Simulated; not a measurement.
# Polarisability and absorbance of two-dimensional PtI2 (model structure)

Aim: how much light one layer of PtI2 (model structure) absorbs, and at which energies. The cell was made here by substitution or stacking, whether or not such a phase is known.

Program: an electronic-structure code. Level of theory: DFT, PBE, plane-wave PAW, default files, scalar-relativistic, independent-particle optical response without local fields. Results are calculated unless marked as measured.

**1. The starting structure**

The cell holds 3 atoms: 1 Pt and 2 I. Cell: a = 3.997 Å, b = 3.997 Å, c = 30.520 Å, α = 90.0°, β = 90.0°, γ = 60.0°. All Ni replaced by Pt in a single layer of NiI2. Vacuum lies along c. The height across the vacuum is the one that the program set for its solve, not the one typed.

**2. Relaxation**

The structure was built or cut out here, so it is relaxed before any spectrum is computed.

This step: DFT, PBE, plane-wave PAW, default files, scalar-relativistic, relaxation.

Contents of input.yaml:

```yaml
crystal:
  lattice:
    - [3.99656119, 0.0, 0.0]
    - [1.9982806, 3.46112352, 0.0]
    - [0.0, 0.0, 19.27233333]
  atoms:
    - { symbol: Pt, position: [0.0, 0.0, 0.5] }
    - { symbol: I, position: [0.33333333, 0.33333333, 0.587178] }
    - { symbol: I, position: [0.66666667, 0.66666667, 0.412822] }
  periodic: [true, true, false]
kpoints:
  mp_grid: { grid: [8, 8, 1] }
scf:
  occupations: { method: fermi_dirac, width: 0.05 }
hamiltonian:
  xc: pbe
  pseudopotentials: { kind: paw }
output:
  forces: true
  stress: true
relax:
  f_tol: 0.02
  max_steps: 50
  cell: {}
```

On the command line:

```
$ dft run input.yaml --threads 4 --pin off --max-ram 8192MiB --backend cpu --events-out ev --progress --plain --runs-dir out
```

Numbers of over 12 decimals in the logs are rounded to 6 here.

The program printed:

```text
Warning: crystal.periodic: the lattice vector that does not repeat stood 0.000° off the slab's normal, 19.272 Å along it as the deck builds it. The run solves the slab on a vector along the normal, 30.520 Å long, with every atom where it was (on the deck's vector they left 15.91 Å outside them, and the widest stretch free of ions among them is 1.68 Å). A fractional position that the run reports is one of the run's ce [...]
crystal.periodic: the lattice vector that does not repeat stood 0.000° off the slab's normal, 19.272 Å along it as the deck builds it. The run solves the slab on a vector along the normal, 30.520 Å long, with every atom where it was (on the deck's vector they left 15.91 Å outside them, and the widest stretch free of ions among them is 1.68 Å). A fractional position that the run reports is one of the run's cell, which [...]
Engine: dft, x86_64-unknown-linux-gnu
Pseudopotentials: kind: paw
Pseudopotential: Pt, paw, valence charge 18, recommended cutoff 420 eV (normal), Pt.paw
Pseudopotential: I, paw, valence charge 17, recommended cutoff 420 eV (normal), I.paw
Functional definition: PBE
  parameter kappa = 0.804
  parameter beta = 0.066725
  exchange = pbe_x(kappa = kappa, mu = beta*pi^2/3)
  correlation = pbe_c(beta = beta)
Crystal: 3 atoms, lattice volume = 422.178 Å³
Basis set: ecut = 420 eV, 8299 PW (Γ), exchange–correlation on 54×54×432 points (8 copies of the dense FFT grid, shifted against one another)
Bands: 32, of which v1, the nominal top of the filled ones, is band 26 counted from 1 (25 counted from 0)
Symmetry: 12 space group operations
Space group: P-3m1 (ITA 164), of the structure as read, at distance tolerance 7.5e-5 Å
k-points: 10 of 64
Non-local potential: Pt, projectors of the file, l = 0: 3, l = 1: 2, l = 2: 2, l = 3: 1
Non-local potential: I, projectors of the file, l = 0: 2, l = 1: 2, l = 2: 2, l = 3: 2
PAW form: soft (Blöchl's): semilocal exchange-correlation on the pseudo side does not see the compensation charge
PAW one-centre angular grid: Pt, 590 points (default); XC on 64 Gauss nodes
PAW one-centre angular grid: I, 590 points (default); XC on 64 Gauss nodes
Initial density: superposition of atomic densities (neutral atoms: chi_scale 0, normalization atom), corrected by the library's trained network
Initial wavefunctions: pseudopotential atomic-orbital guess
Functional: x = pbe(κ = 0.804, μ = 0.219515), c = pbe(β = 0.066725)
SCF iter   1: F=—  HF=-27548.403502 eV  |F-HF|=—  |Δ(HF+E_count)|=         —  Δρ=1.91e-3  dr2=1.71e-2  ethr=1.77e-3  ⟨swp⟩=15.7  Hψ=2323  notcnv=0  defer=5
preconditioner: auto → LDOS  [metal: Δε(μ)=0.063 eV  Ē_g=8.864 eV  σ=0.050 eV  W_gap=0.29  n_scr=60 (ndim 8)  ℏωp=8.9 eV  f_vac=0.760  D(μ)=4.83/eV (n_scr^D=12)  β→1.0]
SCF iter   2: F=—  HF=-27548.397927 eV  |F-HF|=—  |Δ(HF+E_count)|=   5.57e-3  Δρ=7.10e-4  dr2=3.50e-3  ethr=3.28e-5  ⟨swp⟩=3.2  Hψ=841  notcnv=0  defer=10
SCF iter   3: F=—  HF=-27548.398637 eV  |F-HF|=—  |Δ(HF+E_count)|=   7.09e-4  Δρ=5.56e-4  dr2=1.77e-3  ethr=6.73e-6  ⟨swp⟩=3.7  Hψ=733  notcnv=0  defer=10
SCF iter   4: F=—  HF=-27548.398518 eV  |F-HF|=—  |Δ(HF+E_count)|=   1.18e-4  Δρ=2.35e-4  dr2=6.59e-4  ethr=3.40e-6  ⟨swp⟩=3.1  Hψ=659  notcnv=0  defer=10
SCF iter   5: F=—  HF=-27548.398553 eV  |F-HF|=—  |Δ(HF+E_count)|=   3.40e-5  Δρ=1.42e-4  dr2=1.25e-4  ethr=1.27e-6  ⟨swp⟩=3.2  Hψ=623  notcnv=0  defer=10
SCF iter   6: F=—  HF=-27548.398571 eV  |F-HF|=—  |Δ(HF+E_count)|=   1.82e-5  Δρ=3.81e-5  dr2=6.74e-6  ethr=2.41e-7  ⟨swp⟩=2.4  Hψ=581  notcnv=0  defer=10
SCF iter   7: F=—  HF=-27548.398693 eV  |F-HF|=—  |Δ(HF+E_count)|=   1.22e-4  Δρ=1.26e-5  dr2=1.07e-6  ethr=1.30e-8  ⟨swp⟩=3.0  Hψ=652  notcnv=0  defer=10
SCF iter   8: F=-27548.398694 eV  HF=-27548.398694 eV  |F-HF|=7.65e-8  |Δ(HF+E_count)|=   1.25e-6  Δρ=2.16e-6  dr2=1.76e-8  ethr=1.92e-10  ⟨swp⟩=4.8  Hψ=1735  notcnv=0
SCF 1 converged in 8 iterations: F = -27548.398694 eV  dr2 = 1.76e-8
  greatest PAW one-centre occupation: 1.000 electrons in one spin orbital (limit 2), on the Pt atom at site 0 (counted from 0), in its partial waves of l = 0
relax step   1: F+E_penalty+E_count = -27548.39869426 eV  Δ(F+E_penalty+E_count) = +0.000e0 eV  max|allowed force component| = 6.316e-1 eV/Å  Δτ_max = 0.0000 Å  P = -0.784 N/m  Ω = 422.178 Å³  fix = [c, alpha, beta]  reactions: c -0.000 N/m  (8 SCF iters, dr2 threshold 1.00e-7 eV, accepted)
Crystal: 3 atoms, lattice volume = 427.949 Å³
Basis set: ecut = 420 eV, 8407 PW (Γ), exchange–correlation on 54×54×432 points (8 copies of the dense FFT grid, shifted against one another)
Initial density: handed on by an earlier stage of this run
Initial wavefunctions: those handed on with the density
iter 1 solved again at ethr=6.67e-5 eV; its pass at ethr=3.10e-3 eV (dr2=3.47e-2 eV) is discarded
SCF iter   1: F=—  HF=-27548.428163 eV  |F-HF|=—  |Δ(HF+E_count)|=         —  Δρ=4.15e-3  dr2=3.43e-2  ethr=6.67e-5  ⟨swp⟩=3.8  Hψ=2510  notcnv=0
preconditioner: auto → LDOS  [metal: Δε(μ)=0.005 eV  Ē_g=9.271 eV  σ=0.050 eV  W_gap=0.03  n_scr=60 (ndim 8)  ℏωp=8.8 eV  f_vac=0.774  D(μ)=6.81/eV (n_scr^D=16)  β→1.0]
SCF iter   2: F=—  HF=-27548.421025 eV  |F-HF|=—  |Δ(HF+E_count)|=   7.14e-3  Δρ=1.25e-3  dr2=5.80e-3  ethr=6.60e-5  ⟨swp⟩=4.1  Hψ=804  notcnv=0
SCF iter   3: F=—  HF=-27548.420061 eV  |F-HF|=—  |Δ(HF+E_count)|=   9.64e-4  Δρ=5.26e-4  dr2=1.93e-3  ethr=1.12e-5  ⟨swp⟩=2.6  Hψ=608  notcnv=0
SCF iter   4: F=—  HF=-27548.419961 eV  |F-HF|=—  |Δ(HF+E_count)|=   1.01e-4  Δρ=4.28e-4  dr2=1.13e-3  ethr=3.71e-6  ⟨swp⟩=3.0  Hψ=613  notcnv=0
SCF iter   5: F=—  HF=-27548.419928 eV  |F-HF|=—  |Δ(HF+E_count)|=   3.22e-5  Δρ=2.77e-4  dr2=5.73e-4  ethr=2.17e-6  ⟨swp⟩=3.3  Hψ=676  notcnv=0
SCF iter   6: F=—  HF=-27548.419906 eV  |F-HF|=—  |Δ(HF+E_count)|=   2.20e-5  Δρ=1.60e-4  dr2=2.43e-4  ethr=1.10e-6  ⟨swp⟩=1.7  Hψ=346  notcnv=0
SCF iter   7: F=—  HF=-27548.420041 eV  |F-HF|=—  |Δ(HF+E_count)|=   1.34e-4  Δρ=4.97e-5  dr2=3.40e-5  ethr=4.68e-7  ⟨swp⟩=2.1  Hψ=429  notcnv=0
SCF iter   8: F=—  HF=-27548.420053 eV  |F-HF|=—  |Δ(HF+E_count)|=   1.22e-5  Δρ=3.21e-5  dr2=6.52e-6  ethr=6.53e-8  ⟨swp⟩=3.0  Hψ=532  notcnv=0
SCF iter   9: F=-27548.420053 eV  HF=-27548.420053 eV  |F-HF|=2.84e-7  |Δ(HF+E_count)|=   6.55e-8  Δρ=6.61e-6  dr2=2.90e-7  ethr=5.77e-10  ⟨swp⟩=5.7  Hψ=1747  notcnv=0
SCF 2 converged in 9 iterations: F = -27548.420053 eV  dr2 = 2.90e-7
relax step   2: F+E_penalty+E_count = -27548.42005320 eV  Δ(F+E_penalty+E_count) = -2.136e-2 eV  max|allowed force component| = 6.366e-1 eV/Å  Δτ_max = 0.1947 Å  P = +2.089 N/m  Ω = 427.949 Å³  energy of the carried Pulay correction = -2.074e-4 eV  fix = [c, alpha, beta]  reactions: c +0.000 N/m  (9 SCF iters, dr2 threshold 3.00e-7 eV, accepted)
Crystal: 3 atoms, lattice volume = 430.415 Å³
Basis set: ecut = 420 eV, 8443 PW (Γ), exchange–correlation on 54×54×432 points (8 copies of the dense FFT grid, shifted against one another)
iter 1 solved again at ethr=1.19e-5 eV; its pass at ethr=3.10e-3 eV (dr2=6.19e-3 eV) is discarded
SCF iter   1: F=—  HF=-27548.472791 eV  |F-HF|=—  |Δ(HF+E_count)|=         —  Δρ=1.73e-3  dr2=7.08e-3  ethr=1.19e-5  ⟨swp⟩=4.8  Hψ=2197  notcnv=0
preconditioner: auto → LDOS  [metal: Δε(μ)=0.047 eV  Ē_g=9.115 eV  σ=0.050 eV  W_gap=0.23  n_scr=60 (ndim 8)  ℏωp=8.8 eV  f_vac=0.768  D(μ)=6.04/eV (n_scr^D=14)  β→1.0]
SCF iter   2: F=—  HF=-27548.471533 eV  |F-HF|=—  |Δ(HF+E_count)|=   1.26e-3  Δρ=4.37e-4  dr2=6.89e-4  ethr=1.19e-5  ⟨swp⟩=4.1  Hψ=773  notcnv=0
SCF iter   3: F=—  HF=-27548.471588 eV  |F-HF|=—  |Δ(HF+E_count)|=   5.51e-5  Δρ=1.93e-4  dr2=2.38e-4  ethr=1.32e-6  ⟨swp⟩=3.1  Hψ=728  notcnv=0
SCF iter   4: F=—  HF=-27548.471629 eV  |F-HF|=—  |Δ(HF+E_count)|=   4.06e-5  Δρ=7.56e-5  dr2=3.24e-5  ethr=4.58e-7  ⟨swp⟩=2.7  Hψ=603  notcnv=0
SCF iter   5: F=—  HF=-27548.471631 eV  |F-HF|=—  |Δ(HF+E_count)|=   2.44e-6  Δρ=3.95e-5  dr2=1.06e-5  ethr=6.22e-8  ⟨swp⟩=3.4  Hψ=628  notcnv=0
SCF iter   6: F=—  HF=-27548.471634 eV  |F-HF|=—  |Δ(HF+E_count)|=   2.69e-6  Δρ=2.14e-5  dr2=3.97e-6  ethr=2.04e-8  ⟨swp⟩=2.0  Hψ=413  notcnv=0
SCF iter   7: F=—  HF=-27548.471636 eV  |F-HF|=—  |Δ(HF+E_count)|=   1.94e-6  Δρ=1.44e-5  dr2=1.94e-6  ethr=7.64e-9  ⟨swp⟩=2.0  Hψ=409  notcnv=0
SCF iter   8: F=-27548.471638 eV  HF=-27548.471637 eV  |F-HF|=5.25e-7  |Δ(HF+E_count)|=   1.35e-6  Δρ=3.87e-6  dr2=1.64e-7  ethr=5.77e-10  ⟨swp⟩=5.5  Hψ=1476  notcnv=0
SCF 3 converged in 8 iterations: F = -27548.471638 eV  dr2 = 1.64e-7
relax step   3: F+E_penalty+E_count = -27548.47163763 eV  Δ(F+E_penalty+E_count) = -5.158e-2 eV  max|allowed force component| = 5.132e-2 eV/Å  Δτ_max = 0.0823 Å  P = +0.173 N/m  Ω = 430.415 Å³  energy of the carried Pulay correction = -2.952e-4 eV  fix = [c, alpha, beta]  reactions: c +0.000 N/m  (8 SCF iters, dr2 threshold 3.00e-7 eV, accepted)
[...]
relax step   4: F+E_penalty+E_count = -27548.47317228 eV  Δ(F+E_penalty+E_count) = -1.535e-3 eV  max|allowed force component| = 7.398e-3 eV/Å  Δτ_max = 0.0129 Å  P = +0.152 N/m  Ω = 433.039 Å³  energy of the carried Pulay correction = -3.880e-4 eV  fix = [c, alpha, beta]  reactions: c +0.000 N/m  (7 SCF iters, dr2 threshold 1.65e-7 eV, accepted)
[...]
relax step   5: F+E_penalty+E_count = -27548.47367448 eV  Δ(F+E_penalty+E_count) = -5.022e-4 eV  max|allowed force component| = 7.454e-3 eV/Å  Δτ_max = 0.0100 Å  P = +0.043 N/m  Ω = 436.126 Å³  energy of the carried Pulay correction = -4.965e-4 eV  fix = [c, alpha, beta]  reactions: c +0.000 N/m  (8 SCF iters, dr2 threshold 3.23e-8 eV, accepted)
Basis set: ecut = 420 eV, 8515 PW (Γ), exchange–correlation on 60×60×432 points (8 copies of the dense FFT grid, shifted against one another)
Initial wavefunctions: pseudopotential atomic-orbital guess (no wavefunctions were taken with the density)
iter 1 solved again at ethr=1.67e-6 eV; its pass at ethr=3.10e-3 eV (dr2=8.69e-4 eV) is discarded
SCF iter   1: F=—  HF=-27548.459167 eV  |F-HF|=—  |Δ(HF+E_count)|=         —  Δρ=2.75e-4  dr2=1.20e-5  ethr=1.67e-6  ⟨swp⟩=5.0  Hψ=3241  notcnv=0
preconditioner: auto → LDOS  [metal: Δε(μ)=0.025 eV  Ē_g=9.024 eV  σ=0.050 eV  W_gap=0.12  n_scr=60 (ndim 8)  ℏωp=8.7 eV  f_vac=0.770  D(μ)=6.76/eV (n_scr^D=16)  β→1.0]
SCF iter   2: F=—  HF=-27548.474048 eV  |F-HF|=—  |Δ(HF+E_count)|=   1.49e-2  Δρ=1.15e-5  dr2=2.39e-6  ethr=2.30e-8  ⟨swp⟩=4.4  Hψ=986  notcnv=0  defer=2
SCF iter   3: F=—  HF=-27548.474123 eV  |F-HF|=—  |Δ(HF+E_count)|=   7.48e-5  Δρ=6.46e-6  dr2=6.26e-7  ethr=4.59e-9  ⟨swp⟩=3.1  Hψ=565  notcnv=0  defer=4
SCF iter   4: F=—  HF=-27548.474153 eV  |F-HF|=—  |Δ(HF+E_count)|=   2.99e-5  Δρ=5.94e-6  dr2=1.97e-7  ethr=1.20e-9  ⟨swp⟩=2.9  Hψ=603  notcnv=0  defer=5
SCF iter   5: F=—  HF=-27548.474154 eV  |F-HF|=—  |Δ(HF+E_count)|=   1.48e-6  Δρ=1.04e-6  dr2=8.72e-9  ethr=3.79e-10  ⟨swp⟩=2.6  Hψ=593  notcnv=0  defer=5
SCF iter   6: F=—  HF=-27548.474155 eV  |F-HF|=—  |Δ(HF+E_count)|=   6.95e-7  Δρ=3.56e-7  dr2=1.22e-9  ethr=1.68e-11  ⟨swp⟩=3.3  Hψ=673  notcnv=0  defer=5
SCF iter   7: F=—  HF=-27548.474155 eV  |F-HF|=—  |Δ(HF+E_count)|=   1.26e-7  Δρ=1.24e-7  dr2=2.11e-10  ethr=2.35e-12  ⟨swp⟩=3.1  Hψ=573  notcnv=0  defer=5
SCF iter   8: F=—  HF=-27548.474155 eV  |F-HF|=—  |Δ(HF+E_count)|=   8.00e-9  Δρ=8.72e-8  dr2=6.73e-11  ethr=1.00e-12  ⟨swp⟩=2.0  Hψ=357  notcnv=0  defer=6
SCF iter   9: F=—  HF=-27548.474155 eV  |F-HF|=—  |Δ(HF+E_count)|=  7.57e-10  Δρ=5.77e-8  dr2=2.75e-11  ethr=1.00e-12  ⟨swp⟩=1.3  Hψ=337  notcnv=0  defer=6
SCF iter  10: F=-27548.474155 eV  HF=-27548.474155 eV  |F-HF|=9.02e-10  |Δ(HF+E_count)|=  6.69e-10  Δρ=1.77e-8  dr2=1.39e-12  ethr=1.00e-12  ⟨swp⟩=8.9  Hψ=1653  notcnv=0
SCF 6 converged in 10 iterations: F = -27548.474155 eV  dr2 = 1.39e-12
relax step   6: F+E_penalty+E_count = -27548.47415516 eV  Δ(F+E_penalty+E_count) = -4.807e-4 eV  max|allowed force component| = 7.344e-3 eV/Å  Δτ_max = 0.0000 Å  P = +0.040 N/m  Ω = 436.126 Å³  fix = [c, alpha, beta]  reactions: c +0.000 N/m  stress off target by 4.03e-2 N/m on what of the cell is left free  SCF on the basis re-selected at this cell (its energy is not comparable with the rows above)  (10 SCF iters)
basis re-selected at this cell: Δ(F+E_penalty+E_count) = -4.807e-4 eV, ΔP = -0.003 N/m vs the last step (what re-selecting the basis moved, of the pressure what is left beyond the Pulay correction that the steps carried, after the strain that the cell walked since its last selection, with what the two solves' SCF thresholds leave and, on support functions, any second-order correction that the steps lacked; it is no measure of the basis error at this ecutwfc). The dense FFT grid was sized anew with the basis: this SCF ran on 30×30×216 points, the steps before it on 27×27×216, so part of this shift can come from that change (see relax.cell in the input reference). [rest of the remark cut]
SCF converged after 10 iterations
Free energy (F): -27548.474155 eV
Harris-Foulkes:  -27548.474155 eV  (|F-HF|=9.02e-10)
Internal energy: -27548.422332 eV  (E = F + TS)
E sigma→0 (E₀):  -27548.448244 eV
Entropy (-TS):   -0.051823 eV (-17.274 meV/atom)
Fermi energy:    -4.519104 eV
--- Per-component energies (eV) ---
  E_band       = -1785.636159
  E_kinetic    = 1015.361441
  E_local      = -109947.100625  (includes V_loc(G=0)·N_el)
  E_nonlocal   = 19.081583
  E_hartree    = 54402.187305
  E_xc         = -516.194377
  E_vxc        = -557.690487  (∫ρ·V_xc dr)
  E_paw        = -19085.765887  (= ΣΔE_a)
  E_vpaw       = -1119.662886  (= ΣTr[D̂ρ^β])
  E_aug_tail   = 0.000192  (compensation charges beyond the density's cutoff)
  E_ewald      = 46564.008036
  E_smearing   = -0.051823  (= −TS)
  E_closure    = -0.000000  (closes the sum)
  Σ components = -27548.474155   (vs F -27548.474155, Δ=0.00e0)
--- Forces (eV/Å), atoms counted from 1 ---
  atom   1  Pt     0.00000000    -0.00000000     0.00000000
  atom   2  I      0.00000000     0.00000000     0.00734405
  atom   3  I      0.00000000    -0.00000000    -0.00734405
  max |Σ_I F_I| component: 2.31e-18 eV/Å
--- 2D stress c σ (N/m, compression-positive) ---
        0.040333      -0.000000      -0.000000
       -0.000000       0.040333       0.000000
       -0.000000       0.000000       0.000000
  P = ½ c Tr σ = 0.0403 N/m
--- Relaxed structure (5 steps of the walk, 5 accepted, 1 SCFs on fresh bases) ---
  F+E_penalty+E_count = -27548.47415516 eV   max|allowed force component| = 7.344e-3 eV/Å   (the final SCF, on the basis selected at the relaxed cell)
  cell:  # Å, volume = 436.1261 Å³
    - [4.062047, -2.9340524285092606e-9, 0]
    - [2.031024, 3.517836, 0]
    - [0, 0, 30.520494]
  atoms:
    - { symbol: Pt, position: [0, 0, 0.315728] }
    - { symbol: I, position: [0.333333, 0.333333, 0.366342] }
    - { symbol: I, position: [0.666667, 0.666667, 0.265113] }
```

The job ended after 12 s (4 threads of Intel Xeon Platinum 8488C (Sapphire Rapids), shared host; peak memory 0.88 GiB; 39 s of CPU time).

With the open boundary the program solves in a cell lengthened to 30.5 Å along the normal; volumes below are of that cell.

The steps of the relaxation:

```tsv
step	energy less that of the first step (eV)	largest force component (eV/Å)	volume (Å³)
1	0.0000	0.6316	422.18
2	-0.0214	0.6366	427.95
3	-0.0729	0.0513	430.41
4	-0.0745	0.0074	433.04
5	-0.0750	0.0075	436.13
6*	-0.0755	0.0073	436.13
```

Relaxation steps marked * repeat the geometry before them on a plane-wave basis chosen anew for their cell, so energy and pressure can jump there.

The run keeps the 12 symmetry operations that it works with, so distortions that break them were not tested.

```tsv
cell as run	before	after	change
a (Å)	3.997	4.062	+1.6 %
b (Å)	3.997	4.062	+1.6 %
```

The atoms that moved most (Å, along periodic axes as changes of fractional coordinates times the final cell, across vacuum about the mean position):

```tsv
atom	dx	dy	dz	length
I3	0.000	0.000	0.135	0.135
I2	0.000	0.000	-0.135	0.135
```

The relaxed structure:

```cif
data_structure
_symmetry_space_group_name_H-M 'P 1'
_symmetry_Int_Tables_number 1
_cell_length_a 4.0620
_cell_length_b 4.0620
_cell_length_c 30.5205
_cell_angle_alpha 90.000
_cell_angle_beta 90.000
_cell_angle_gamma 60.000
_cell_volume 436.13
loop_
_atom_site_label
_atom_site_type_symbol
_atom_site_fract_x
_atom_site_fract_y
_atom_site_fract_z
_atom_site_occupancy
Pt1 Pt 0.00000 0.00000 0.31573 1
I2 I 0.33333 0.33333 0.36634 1
I3 I 0.66667 0.66667 0.26511 1
```

The relaxation ends with a largest force component of 0.0073 eV/Å.

[end of part 1 of 2]

[Logs are printed without paths, hosts, clocks, repeated set-up lines and the standing remarks that a program may print on its own settings, such as how far it seeks lower states.]

[Hosts, paths, dates, database ids (printed as entryN), source tags and the programs' standing remarks are cut or masked in the printed files.]
